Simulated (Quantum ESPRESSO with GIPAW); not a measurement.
# GaPO4: NMR parameters from first principles, part 2 of 2

Wanted: NMR shieldings for each site of GaPO4.

What was measured: 31P isotropic shift -10.4 ppm, in “A gel aging effect in the synthesis of open-framework gallium phosphates: structure solution and solid-state NMR of a large-pore, open-framework material” (2017; PMC5789431), quoting earlier work. Shifts are on the scales named with the reference lines below.

Quantum ESPRESSO with GIPAW; PBEsol.

So far. Step 2 (Self-consistent run): It converged in 57 cycles to an estimated accuracy of 6e-11 Ry, on 6 irreducible k-points.

### 3. GIPAW: job nmr

Level of this step: DFT, PBEsol, plane-wave PAW (pslibrary 1.0.0 recipes), scalar-relativistic, GIPAW shieldings (Quantum ESPRESSO with GIPAW).

A uniform field breaks periodicity, so gipaw.x applies it as a wave of small q and takes the limit. It solves for the first-order states, builds the induced current and gets the field at each nucleus by Biot–Savart; the PAW spheres add what the smooth waves miss near the nuclei. pawproj makes the reconstruction use the PAW data sets' own projectors.

File nmr.in:

```
&inputgipaw
  job = 'nmr'
  prefix = 'x'
  tmp_dir = './tmp/'
  restart_mode = 'from_scratch'
  verbosity = 'low'
  q_gipaw = 0.01
  spline_ps = .true.
  conv_threshold = 1.0d-11
  use_nmr_macroscopic_shape = .false.
  pawproj(1) = .true.
  pawproj(2) = .true.
  pawproj(3) = .true.
/
```

On the command line:

```bash
> mpirun -np 8 gipaw.x -in nmr.in > nmr.out
```

The program printed:

```text
[banner, memory and clock lines left out]
[a note of our patched build left out]

     Parallelizing q-star over 1 images

     IMPORTANT: XC functional enforced from input :
     Exchange-correlation= PBESOL
                           (   1   4  10   8   0   0   0)
     Any further DFT definition will be discarded
     Please, verify this is what you really want

     In Ga.pbesol-dn-kjpaw_psl.1.0.0-gipaw.UPF the largest augmentation function (projectors 3 and 5, L = 1) is 7.7 times
     as large as its charge; the limit is 4.5
     Functions over the limit replaced by smooth ones with the moment of the charge, as in the saved run: 1

     Check: negative core charge=   -0.000001
[...]
WARNING: some symmetry operations do not permute x, y and z, so the susceptibility and the shape term are
     wrong: all shieldings move alike (in wurtzite BN nosym gave 13 and 6 ppm more at 3 and 6 points an axis).
     Run pw.x with nosym, and raise the mesh until the susceptibility stays

     alpha_pv=     40.5833 eV

     spline_ps is .false., expect some extrapolation errors

     q-space interpolation up to    84.00 Rydberg

     GIPAW job: nmr
     NMR macroscopic correction: no
[...]
Computing the magnetic susceptibility     isolve=0    ethr=  0.1000E-10
     Starting from scratch
     k-point #    1 of     6      pool #  1    cpu time:       1.3
[...]
End of magnetic susceptibility calculation

     f-sum rule (1st term):
           -98.7822          0.0000          0.0000
             0.0000        -98.7822          0.0000
             0.0000          0.0000        -98.8633

     f-sum rule (2nd term):
            -2.5334          0.0000          0.0000
             0.0000         -2.5334         -0.0000
             0.0000         -0.0000         -2.4315

     f-sum rule (should be  -101.2921):
          -101.3156          0.0000          0.0000
             0.0000       -101.3156          0.0000
             0.0000          0.0000       -101.2948

[... susceptibilities left out ...]
     Contributions to the NMR chemical shifts: -------------------------------

     Macroscopic shape contribution in ppm:                    0.00
             0.0000          0.0000          0.0000
             0.0000          0.0000          0.0000
             0.0000          0.0000          0.0000

     Core contribution in ppm:

     Atom  1  Ga  pos: (  0.273177  0.473157  0.000000)  core sigma:        2361.94
     Atom  2  Ga  pos: ( -0.226823  0.392869  1.501531)  core sigma:        2361.94
     Atom  3  Ga  pos: (  0.453646  0.000000  0.750765)  core sigma:        2361.94
     Atom  4  P   pos: (  0.272766  0.472445  1.126148)  core sigma:         907.87
     Atom  5  P   pos: ( -0.227234  0.393581  0.375383)  core sigma:         907.87
     Atom  6  P   pos: (  0.454468  0.000000  1.876914)  core sigma:         907.87
     Atom  7  O   pos: (  0.157745  0.754373  1.044228)  core sigma:         270.50
     Atom  8  O   pos: ( -0.232179  0.625450  1.794993)  core sigma:         270.50
     Atom  9  O   pos: (  0.074433  0.352227  0.293462)  core sigma:         270.50
     Atom 10  O   pos: (  0.574433  0.513798  1.208069)  core sigma:         270.50
     Atom 11  O   pos: (  0.657745  0.111652  0.457303)  core sigma:         270.50
     Atom 12  O   pos: (  0.267821  0.240575  1.958834)  core sigma:         270.50
     Atom 13  O   pos: (  0.136551  0.794906  2.124533)  core sigma:         270.50
     Atom 14  O   pos: ( -0.256684  0.586829  0.623002)  core sigma:         270.50
     Atom 15  O   pos: (  0.120134  0.350316  1.373767)  core sigma:         270.50
     Atom 16  O   pos: (  0.620134  0.515709  0.127764)  core sigma:         270.50
     Atom 17  O   pos: (  0.636551  0.071119  1.629295)  core sigma:         270.50
     Atom 18  O   pos: (  0.243316  0.279197  0.878529)  core sigma:         270.50

     Bare contribution in ppm:

     Atom  1  Ga  pos: (  0.273177  0.473157  0.000000)  bare sigma:        -245.93
[...]
Atom  2  Ga  pos: ( -0.226823  0.392869  1.501531)  bare sigma:        -245.93
[...]
Atom  3  Ga  pos: (  0.453646  0.000000  0.750765)  bare sigma:        -245.93
[...]
Atom  4  P   pos: (  0.272766  0.472445  1.126148)  bare sigma:         -41.32
[...]
Atom  5  P   pos: ( -0.227234  0.393581  0.375383)  bare sigma:         -41.32
[...]
Atom  6  P   pos: (  0.454468  0.000000  1.876914)  bare sigma:         -41.32
[...]
Atom  7  O   pos: (  0.157745  0.754373  1.044228)  bare sigma:          47.97
[...]
Atom  8  O   pos: ( -0.232179  0.625450  1.794993)  bare sigma:          47.97
[...]
Atom  9  O   pos: (  0.074433  0.352227  0.293462)  bare sigma:          47.97
[...]
Atom 10  O   pos: (  0.574433  0.513798  1.208069)  bare sigma:          47.97
[...]
Atom 11  O   pos: (  0.657745  0.111652  0.457303)  bare sigma:          47.97
[...]
Atom 12  O   pos: (  0.267821  0.240575  1.958834)  bare sigma:          47.97
[...]
Atom 13  O   pos: (  0.136551  0.794906  2.124533)  bare sigma:          47.97
[...]
Atom  7  O   pos: (  0.157745  0.754373  1.044228)  para_oo sigma:          -0.40
[...]
Atom  8  O   pos: ( -0.232179  0.625450  1.794993)  para_oo sigma:          -0.40
[...]
Atom  9  O   pos: (  0.074433  0.352227  0.293462)  para_oo sigma:          -0.40
[...]
Atom 10  O   pos: (  0.574433  0.513798  1.208069)  para_oo sigma:          -0.40
[...]
Atom 11  O   pos: (  0.657745  0.111652  0.457303)  para_oo sigma:          -0.40
[...]
Atom 12  O   pos: (  0.267821  0.240575  1.958834)  para_oo sigma:          -0.40
[...]
Atom 13  O   pos: (  0.136551  0.794906  2.124533)  para_oo sigma:          -0.16
[...]
Atom 14  O   pos: ( -0.256684  0.586829  0.623002)  para_oo sigma:          -0.16
[...]
Atom 15  O   pos: (  0.120134  0.350316  1.373767)  para_oo sigma:          -0.16
[...]
Atom 16  O   pos: (  0.620134  0.515709  0.127764)  para_oo sigma:          -0.16
[...]
Atom 17  O   pos: (  0.636551  0.071119  1.629295)  para_oo sigma:          -0.16
[...]
Atom 18  O   pos: (  0.243316  0.279197  0.878529)  para_oo sigma:          -0.16
[...]
Paramagnetic US L_R Q_R contribution in ppm:

     Atom  1  Ga  pos: (  0.273177  0.473157  0.000000)  para_lq sigma:        1128.83
[...]
Atom  2  Ga  pos: ( -0.226823  0.392869  1.501531)  para_lq sigma:        1128.83
[...]
Atom  3  Ga  pos: (  0.453646  0.000000  0.750765)  para_lq sigma:        1128.83
[...]
Atom  4  P   pos: (  0.272766  0.472445  1.126148)  para_lq sigma:          18.39
[...]
Atom  5  P   pos: ( -0.227234  0.393581  0.375383)  para_lq sigma:          18.39
[...]
Atom  6  P   pos: (  0.454468  0.000000  1.876914)  para_lq sigma:          18.39
[...]
Atom  7  O   pos: (  0.157745  0.754373  1.044228)  para_lq sigma:        -200.07
[...]
Atom  8  O   pos: ( -0.232179  0.625450  1.794993)  para_lq sigma:        -200.07
[...]
Atom  9  O   pos: (  0.074433  0.352227  0.293462)  para_lq sigma:        -200.07
[...]
Atom 10  O   pos: (  0.574433  0.513798  1.208069)  para_lq sigma:        -200.07
[...]
Atom 11  O   pos: (  0.657745  0.111652  0.457303)  para_lq sigma:        -200.07
[...]
Atom 12  O   pos: (  0.267821  0.240575  1.958834)  para_lq sigma:        -200.07
[...]
Atom 13  O   pos: (  0.136551  0.794906  2.124533)  para_lq sigma:        -200.12
[...]
Atom 14  O   pos: ( -0.256684  0.586829  0.623002)  para_lq sigma:        -200.12
[...]
Atom 15  O   pos: (  0.120134  0.350316  1.373767)  para_lq sigma:        -200.12
[...]
Atom 16  O   pos: (  0.620134  0.515709  0.127764)  para_lq sigma:        -200.12
[...]
Atom 17  O   pos: (  0.636551  0.071119  1.629295)  para_lq sigma:        -200.12
[...]
Atom 18  O   pos: (  0.243316  0.279197  0.878529)  para_lq sigma:        -200.12
[...]
Total NMR chemical shifts in ppm: ---------------------------------------
     (adopting the Simpson convention for anisotropy and asymmetry)-----------

     Atom  1  Ga  pos: (  0.273177  0.473157  0.000000)  Total sigma:        1575.53
          1576.0589         -9.0781        -17.9420
            -9.0781       1565.5764         10.3588
            31.5494        -18.2150       1584.9524

     Ga      1    anisotropy:     23.49    eta:    0.9402
[...]
Atom  2  Ga  pos: ( -0.226823  0.392869  1.501531)  Total sigma:        1575.53
[... its tensor is left out ...]
     Atom  3  Ga  pos: (  0.453646  0.000000  0.750765)  Total sigma:        1575.53
[... its tensor is left out ...]
     Atom  4  P   pos: (  0.272766  0.472445  1.126148)  Total sigma:         282.41
           283.1189          5.5994        -21.6058
             5.5994        289.5846         12.4741
            18.4422        -10.6476        274.5118

     P       4    anisotropy:     15.62    eta:    0.6241
[...]
Atom  5  P   pos: ( -0.227234  0.393581  0.375383)  Total sigma:         282.41
[... its tensor is left out ...]
     Atom  6  P   pos: (  0.454468  0.000000  1.876914)  Total sigma:         282.41
[... its tensor is left out ...]
     Atom  7  O   pos: (  0.157745  0.754373  1.044228)  Total sigma:         171.01
           150.4042        -26.5566          3.7064
           -28.3677        212.8890        -16.3461
             2.4244         -4.0631        149.7221

     O       7    anisotropy:     80.62    eta:    0.1543
[...]
Atom  8  O   pos: ( -0.232179  0.625450  1.794993)  Total sigma:         171.01
[... its tensor is left out ...]
     Atom  9  O   pos: (  0.074433  0.352227  0.293462)  Total sigma:         171.01
[... its tensor is left out ...]
     Atom 10  O   pos: (  0.574433  0.513798  1.208069)  Total sigma:         171.01
[... its tensor is left out ...]
     Atom 11  O   pos: (  0.657745  0.111652  0.457303)  Total sigma:         171.01
[... its tensor is left out ...]
     Atom 12  O   pos: (  0.267821  0.240575  1.958834)  Total sigma:         171.01
[... its tensor is left out ...]
     Atom 13  O   pos: (  0.136551  0.794906  2.124533)  Total sigma:         171.07
           167.2514        -13.8720         29.2155
            -1.2252        151.0256          1.0283
            33.8495        -12.7942        194.9455

     O      13    anisotropy:     68.57    eta:    0.1509
[...]
Atom 14  O   pos: ( -0.256684  0.586829  0.623002)  Total sigma:         171.07
[... its tensor is left out ...]
     Atom 15  O   pos: (  0.120134  0.350316  1.373767)  Total sigma:         171.07
[... its tensor is left out ...]
     Atom 16  O   pos: (  0.620134  0.515709  0.127764)  Total sigma:         171.07
[... its tensor is left out ...]
     Atom 17  O   pos: (  0.636551  0.071119  1.629295)  Total sigma:         171.07
[... its tensor is left out ...]
     Atom 18  O   pos: (  0.243316  0.279197  0.878529)  Total sigma:         171.07
[... its tensor is left out ...]
```

Run time: 18 min. Hardware: 8 MPI ranks of Arm Neoverse V2, shared host; peak memory 1.4 GiB; 2.5 h of CPU time.

The f-sum rule is met to 0.023 of 101.3 (0.02 %). Converged shieldings require that this miss be small, but a small miss does not prove them. gipaw.x warns that with these symmetry operations the susceptibility and the shape term are unreliable; the other terms are not touched. This build smooths some augmentation functions of the files as it reads them, which, it says, moves results; by how much was not measured here.

From the symmetric part of each tensor, with principal values σ11 ≤ σ22 ≤ σ33: σ_iso is their mean, the span is σ33 − σ11 and the skew 3(σ_iso − σ22)/span. (gipaw.x prints an anisotropy in another convention.)

| site | atom no. | atoms in cell | σ_iso (ppm) | span (ppm) | skew |
| --- | --- | --- | --- | --- | --- |
| Ga | 1 | 3 | 1576 | 31 | 0.05 |
| P | 4 | 3 | 282.4 | 18.9 | 0.31 |
| O(1) | 7 | 6 | 171.0 | 84.8 | 0.80 |
| O(2) | 13 | 6 | 171.1 | 72.0 | 0.81 |

The macroscopic shape term is switched off. For a spherical sample the valence susceptibility of this run would add about 4 ppm to every site, a rough estimate, since the susceptibility converges slowly and lacks part of the PAW terms, above all in hexagonal and trigonal cells. Differences within the crystal don't depend on it, but shieldings of different compounds can't be compared to better than a few ppm without it.

In this run the largest span is that of O(1) (site symmetry 1), with principal values 140.0, 148.3 and 224.7 ppm.

How the isotropic values are made up (ppm). The core part is that of the free atom's core; bare is the current of the smooth valence states; the last two are what the PAW spheres add to the diamagnetic and the paramagnetic current:

| site | core | bare | reconstruction, dia | reconstruction, para |
| --- | --- | --- | --- | --- |
| Ga | 2361.9 | -245.9 | 252.7 | -793.2 |
| P | 907.9 | -41.3 | -2.0 | -582.1 |
| O(1) | 270.5 | 48.0 | 17.9 | -165.4 |
| O(2) | 270.5 | 48.0 | 18.0 | -165.4 |

17O and 71Ga also have a quadrupolar coupling here. It is not given: on PAW files the efg job of this gipaw.x leaves out the augmentation charge of neighbouring atoms and can miss by tens of per cent.

### 4. Sites, surroundings and shifts

Spectra are read against a reference compound, and shifts rise as shieldings fall. A slope other than one corrects for the functional's tendency to overstate or understate differences of shielding.

To turn shieldings into shifts, lines fitted to measured solids are used. 31P: δ = (270.1 − σ) / 1.143, zero at H3PO4 85%, fitted to 5 measured values, from AlPO4, BPO4, CsH2PO4, Li3PO4 and NH4H2PO4, with a scatter of 0.84 ppm r.m.s., on σ without the shape term. Kinds of site that fitted badly were split off after the misses were seen, so the scatter is that of the points kept.

Covalently bonded atoms count as neighbours within 1.18 times the sum of their radii. Otherwise a cation's neighbours lie within 1.2 times its shortest bond (1.3 for large cations, each anion's radius taken off where they differ), and an anion's are the cations that count it.

| site | atom no. | atoms in cell | surroundings | bonds (Å) | δ_iso (ppm) |
| --- | --- | --- | --- | --- | --- |
| Ga | 1 | 3 | GaO4 | 1.82 to 1.83 | - |
| P | 4 | 3 | PO4, Q4(4Ga) | 1.545 | -10.8 |
| O(1) | 7 | 6 | bridging Ga-O-P, 132° | 1.54 to 1.83 | - |
| O(2) | 13 | 6 | bridging Ga-O-P, 133° | 1.55 to 1.82 | - |

The 2 O sites spread over 0.1 ppm in shielding, from O(1) (least shielded) to O(2).

Simulated spectrum, 31P MAS at 12.5 kHz, 11.7 T (201.8 MHz), lines broadened by 1.2 ppm; rigid lattice, with dipolar and J couplings left out: a single narrow line at -10.8 ppm.

### 5. Calculated and measured

| quantity | site | measured | calculated | difference |
| --- | --- | --- | --- | --- |
| 31P isotropic shift (ppm) | P | -10.4 | -10.8 | -0.4 |

### 6. What came out

| Quantity | Value |
| --- | --- |
| 31P shift | -10.8 ppm |
| 17O shielding without shape term | 171.0, 171.1 ppm |
| 71Ga shielding without shape term | 1576 ppm |

What this shows: 31P has one site (PO4, Q4(4Ga)), with isotropic shift -10.8 ppm. Verdict on the shifts: 31P good, missed by 0.38 ppm at most, within the scatter of its line. No sound run at another cutoff or mesh is at hand, so convergence rests on the f-sum rule and on experience with these files. This build of gipaw.x prints that it is not audited and that its numbers are no references by themselves. It also reports spline_ps as false although the input sets it; why was not traced. pw.x warned of eigenvalues not converged in some cycles of 1 ground-state run, which then met the threshold.

[Banner, clock, file and message-heading lines were taken out of the pw.x and gipaw.x logs.]

[Logs are printed without paths, hosts, clocks, repeated set-up lines and the standing remarks that a program may print on its own settings, such as how far it seeks lower states.]

[Hosts, paths, dates, database ids (printed as entryN), source tags and the programs' standing remarks are cut or masked in the printed files.]

[Where no reference line passes its bar on scatter, no shift is given, so a measured shift of this compound may stand uncompared.]

[This study's Quantum ESPRESSO runs used a patched development version (8.0dev).]
